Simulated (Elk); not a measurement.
**MnSb: which magnetic order is lowest**

Aim: find out whether MnSb carries moments, and which collinear order costs least.

Main program and level: Elk 11.2.3 (patched build); PBE; all-electron APW+lo, Dirac cores, scalar-relativistic bands.

Most raw output is cut from this account.

The database entry behind the starting cell differs from later determinations by our own check (a about 0.5 % long), so it need not match the best structure at ambient conditions.

## 1. The structure

It takes space group P6_3/mmc (No. 194, hexagonal). Conventional cell: a = 4.150 Å, b = 4.150 Å, c = 5.780 Å, α = 90.00°, β = 90.00°, γ = 120.00°. Nearest to Mn lie 6 Sb at 2.80 Å and 2 Mn at 2.89 Å. Nearest to Sb lie 6 Mn at 2.80 Å. Farther neighbours are not listed.

## 2. Order 1, typed as ferro ++

The parallel start comes first: it fits the smallest cell, keeps the most symmetry and shows whether parallel moments form.

Moments are seeded by fields in the spheres (the last three columns under atoms), set against the wanted direction and reduced each loop.

Input file elk.in:

```
tasks
  0
  33
  73

xctype
  20

reducebf
  0.5

epsengy
  1e-05

maxscl
  100

rgkmax
  7.0

nempty
  12

swidth
  0.003

lmaxi
  3

spinpol
  .true.

sppath
  './'

avec
  7.84236341720 0.00000000000 0.00000000000
  -3.92118170860 6.79168594499 0.00000000000
  0.00000000000 0.00000000000 10.92261700034

atoms
  2
  'Mn.in'
  2
  0.0000000000 0.0000000000 0.0000000000   0.000000 0.000000 -0.262500
  0.0000000000 0.0000000000 0.5000000000   0.000000 0.000000 -0.262500
  'Sb.in'
  2
  0.3333333333 0.6666666667 0.2500000000   0.000000 0.000000 0.000000
  0.6666666667 0.3333333333 0.7500000000   0.000000 0.000000 0.000000

ngridk
  8 8 4

plot3d
  0 0 0
  1 0 0
  0 1 0
  0 0 1
  21 21 29
```

The run is started by

```sh
$ OMP_NUM_THREADS=2 elk
```

It took 4.8 min on 2 threads of Arm Neoverse V2, shared host; peak memory 0.28 GiB.

Spin moment in the muffin-tin sphere by atom:

| atom | spin moment in the muffin-tin sphere (μB) |
| --- | --- |
| Mn1 | 3.42 |
| Mn2 | 3.42 |
| Sb3 | -0.16 |
| Sb4 | -0.16 |

This step gave:

```
density of states at the Fermi level : 1.917 states/eV/cell
moment between the spheres           : 0.1814 μB
magnetization                        : 6.709 μB
final state                          : ferromagnetic
```

After 20 cycles the largest moment stands at 3.42 μB.

## 3. Run 2 (antiferro +-)

An opposed order shows whether the pairs that it reverses prefer unlike signs.

elk.in, as its differences from that of step 2:

```diff
@@ -2,4 +2,2 @@
   0
-  33
-  73
 
@@ -45,3 +43,3 @@
   0.0000000000 0.0000000000 0.0000000000   0.000000 0.000000 -0.262500
-  0.0000000000 0.0000000000 0.5000000000   0.000000 0.000000 -0.262500
+  0.0000000000 0.0000000000 0.5000000000   0.000000 0.000000 0.262500
   'Sb.in'
@@ -53,8 +51 @@
   8 8 4
-
-plot3d
-  0 0 0
-  1 0 0
-  0 1 0
-  0 0 1
-  21 21 29
```

The run is started by

```sh
$ OMP_NUM_THREADS=2 elk
```

Wall time 4.8 min (2 threads); peak memory 0.29 GiB.

Spin moment in the muffin-tin sphere by atom:

| atom | spin moment in the muffin-tin sphere (μB) |
| --- | --- |
| Mn1 | 3.36 |
| Mn2 | -3.36 |
| Sb3 | 0.00 |
| Sb4 | 0.00 |

Numbers from this step:

* density of states at the Fermi level: 3.494 states/eV/cell
* moment between the spheres: 0 μB
* magnetization: 0 μB
* final state: antiferromagnetic

It lies 101 meV a seeded atom over the first start, and its largest moment is 3.36 μB against 3.42 μB.

## 4. Run 3 (antiferro q=(0,1/2,0) +--+)

Reversing part of the moments tests the sign of the couplings between them.

This order needs a doubled cell of 8 atoms. Its mesh is chosen so that both cells sample the same points.

Input file elk.in:

```
tasks
  0

xctype
  20

reducebf
  0.5

epsengy
  1e-05

maxscl
  100

rgkmax
  7.0

nempty
  12

swidth
  0.003

lmaxi
  3

spinpol
  .true.

sppath
  './'

avec
  7.84236341720 0.00000000000 0.00000000000
  -7.84236341720 13.58337188998 0.00000000000
  0.00000000000 0.00000000000 10.92261700034

atoms
  2
  'Mn.in'
  4
  0.0000000000 0.0000000000 0.0000000000   0.000000 0.000000 -0.262500
  0.0000000000 0.5000000000 0.0000000000   0.000000 0.000000 0.262500
  0.0000000000 0.0000000000 0.5000000000   0.000000 0.000000 0.262500
  0.0000000000 0.5000000000 0.5000000000   0.000000 0.000000 -0.262500
  'Sb.in'
  4
  0.3333333333 0.3333333334 0.2500000000   0.000000 0.000000 0.000000
  0.3333333333 0.8333333333 0.2500000000   0.000000 0.000000 0.000000
  0.6666666667 0.1666666666 0.7500000000   0.000000 0.000000 0.000000
  0.6666666667 0.6666666666 0.7500000000   0.000000 0.000000 0.000000

ngridk
  8 4 4
```

The run is started by

```sh
$ OMP_NUM_THREADS=2 elk
```

Run time: 18 min. Hardware: 2 threads; peak memory 0.55 GiB.

The run was cut off at its time limit.

It was cut off while still iterating. More time helps where the residual falls; where it has stalled, the mixing must change.

After 11 loops the RMS change of the potential stands at 5e-04 Ha, falling at every loop but slowly.

## 5. Order 4, typed as antiferro q=(0,1/2,1/2) +-+-

This order needs a doubled cell of 8 atoms. Its mesh is not equivalent to the first one.

Input file elk.in:

```
tasks
  0

xctype
  20

reducebf
  0.5

epsengy
  1e-05

maxscl
  100

rgkmax
  7.0

nempty
  12

swidth
  0.003

lmaxi
  3

spinpol
  .true.

sppath
  './'

avec
  7.84236341720 0.00000000000 0.00000000000
  -7.84236341720 13.58337188998 0.00000000000
  -3.92118170860 6.79168594499 10.92261700034

atoms
  2
  'Mn.in'
  4
  0.0000000000 0.0000000000 0.0000000000   0.000000 0.000000 -0.262500
  0.0000000000 0.5000000000 0.0000000000   0.000000 0.000000 0.262500
  0.0000000000 0.7500000000 0.5000000000   0.000000 0.000000 -0.262500
  0.0000000000 0.2500000000 0.5000000000   0.000000 0.000000 0.262500
  'Sb.in'
  4
  0.3333333333 0.2083333333 0.2500000000   0.000000 0.000000 0.000000
  0.3333333333 0.7083333333 0.2500000000   0.000000 0.000000 0.000000
  0.6666666667 0.7916666666 0.7500000000   0.000000 0.000000 0.000000
  0.6666666667 0.2916666666 0.7500000000   0.000000 0.000000 0.000000

ngridk
  8 4 4
```

The run is started by

```sh
$ OMP_NUM_THREADS=2 elk
```

Wall time 22 min (2 threads); peak memory 0.63 GiB.

The run was cut off at its time limit.

It was cut off while still iterating. More time helps where the residual falls; where it has stalled, the mixing must change.

## 6. Start 5: no spin polarisation

A run without seeds gives the energy of the state without moments.

Input file elk.in:

```
tasks
  0

xctype
  20

epsengy
  1e-05

maxscl
  100

rgkmax
  7.0

nempty
  12

swidth
  0.003

lmaxi
  3

sppath
  './'

avec
  7.84236341720 0.00000000000 0.00000000000
  -3.92118170860 6.79168594499 0.00000000000
  0.00000000000 0.00000000000 10.92261700034

atoms
  2
  'Mn.in'
  2
  0.0000000000 0.0000000000 0.0000000000   0.000000 0.000000 0.000000
  0.0000000000 0.0000000000 0.5000000000   0.000000 0.000000 0.000000
  'Sb.in'
  2
  0.3333333333 0.6666666667 0.2500000000   0.000000 0.000000 0.000000
  0.6666666667 0.3333333333 0.7500000000   0.000000 0.000000 0.000000

ngridk
  8 8 4
```

The run is started by

```sh
$ OMP_NUM_THREADS=2 elk
```

The job ended after 30 s (2 threads; peak memory 0.14 GiB).

Read from the output:

```yaml
density_of_states_at_the_fermi_level: 10.68 states/eV/cell
final_state: non-magnetic (no spin polarisation)
```

It lies 959 meV a seeded atom over the first start.

## 7. An attempt with other settings

An input with a fault is tried, to see how the program answers.

elk.in, as its differences from that of step 2:

```diff
@@ -2,4 +2,2 @@
   0
-  33
-  73
 
@@ -15,3 +13,3 @@
 maxscl
-  100
+  50
 
@@ -27,3 +25,3 @@
 lmaxi
-  3
+  1
 
@@ -31,2 +29,8 @@
   .true.
+
+lmaxapw
+  2
+
+lmaxo
+  2
 
@@ -53,8 +57 @@
   8 8 4
-
-plot3d
-  0 0 0
-  1 0 0
-  0 1 0
-  0 0 1
-  21 21 29
```

The run is started by

```sh
$ OMP_NUM_THREADS=2 elk
```

Wall time 0.01 s (2 threads); peak memory 0.05 GiB.

The input was rejected at the start.

The fault put into the input: angular cutoffs far too low.

Cut at l = 2, the expansion in the spheres loses all higher parts of the states and of the density, such as products of d states; lmaxapw 8 and lmaxo 6 are usual.

## 8. Ranking

These are free energies at a smearing of 0.0816 eV, so its entropy term is in the differences. They are divided by the number of seeded atoms, so that cells of unlike size compare. Wavevectors q in the names are fractions of the reciprocal vectors of the first run's cell.

Orders:

```
               start        final state  typed order kept  energy over the lowest (meV a seeded atom)  largest sphere moment (μB)  net moment (μB a primitive cell)  DOS at the Fermi level (states/eV a primitive cell)  mesh matched  CPU time (s)
            ferro ++      ferromagnetic               yes                                           0                       3.419                             6.709                                                1.917           yes         565.1
        antiferro +-  antiferromagnetic               yes                                       101.4                       3.358                                 0                                                3.494           yes         578.9
no spin polarisation       non-magnetic                 -                                       958.5                           0                                 0                                                10.68           yes         57.97
```

## 9. Orbital moments

Orbital moments arise only with spin–orbit coupling, and measured moments hold them.

The run goes on from the saved lowest state, with the moments along the z axis of the cell.

elk.in, as its differences from that of step 7:

```diff
@@ -1,3 +1,4 @@
 tasks
-  0
+  1
+  15
 
@@ -13,3 +14,3 @@
 maxscl
-  50
+  100
 
@@ -25,3 +26,3 @@
 lmaxi
-  1
+  3
 
@@ -30,7 +31,7 @@
 
-lmaxapw
-  2
+spinorb
+  .true.
 
-lmaxo
-  2
+cmagz
+  .true.
 
@@ -48,4 +49,4 @@
   2
-  0.0000000000 0.0000000000 0.0000000000   0.000000 0.000000 -0.262500
-  0.0000000000 0.0000000000 0.5000000000   0.000000 0.000000 -0.262500
+  0.0000000000 0.0000000000 0.0000000000   0.000000 0.000000 -0.000262
+  0.0000000000 0.0000000000 0.5000000000   0.000000 0.000000 -0.000262
   'Sb.in'
```

The run is started by

```sh
$ OMP_NUM_THREADS=2 elk
```

Wall time 3.3 min (2 threads); peak memory 0.29 GiB.

The run was cut off at its time limit.

It was cut off while still iterating. More time helps where the residual falls; where it has stalled, the mixing must change.

## 10. What came out

```yaml
lowest_state_found: ferromagnetic (typed ferro ++)
largest_site_moment: 3.42 μB
next_state: antiferromagnetic, 101 meV a seeded atom higher
energy_gained_by_spin_polarisation: 959 meV a seeded atom
```

In words: The lowest state found is ferromagnetic, reached from the start ferro ++, with moments up to 3.42 μB. The next state costs 101 meV a seeded atom. Forming the largest moments gains far more than ordering them, so they should outlast the ordering temperature. 2 starts gave no converged result and are missing from the ranking; a lower order may hide there. Only 5 starts are shown; other collinear patterns, canted and longer-period orders are not.

[Logs and program files are shortened in this print: banners, set-up blocks, solver, clock and traceback lines can be left out without a mark of their own.]

[Logs are printed without paths, hosts, clocks, repeated set-up lines and the standing remarks that a program may print on its own settings, such as how far it seeks lower states.]

[Hosts, paths, dates, database ids (printed as entryN), source tags and the programs' standing remarks are cut or masked in the printed files.]

[Where a cell is said to come from a database of computed structures, the database is the Materials Project.]
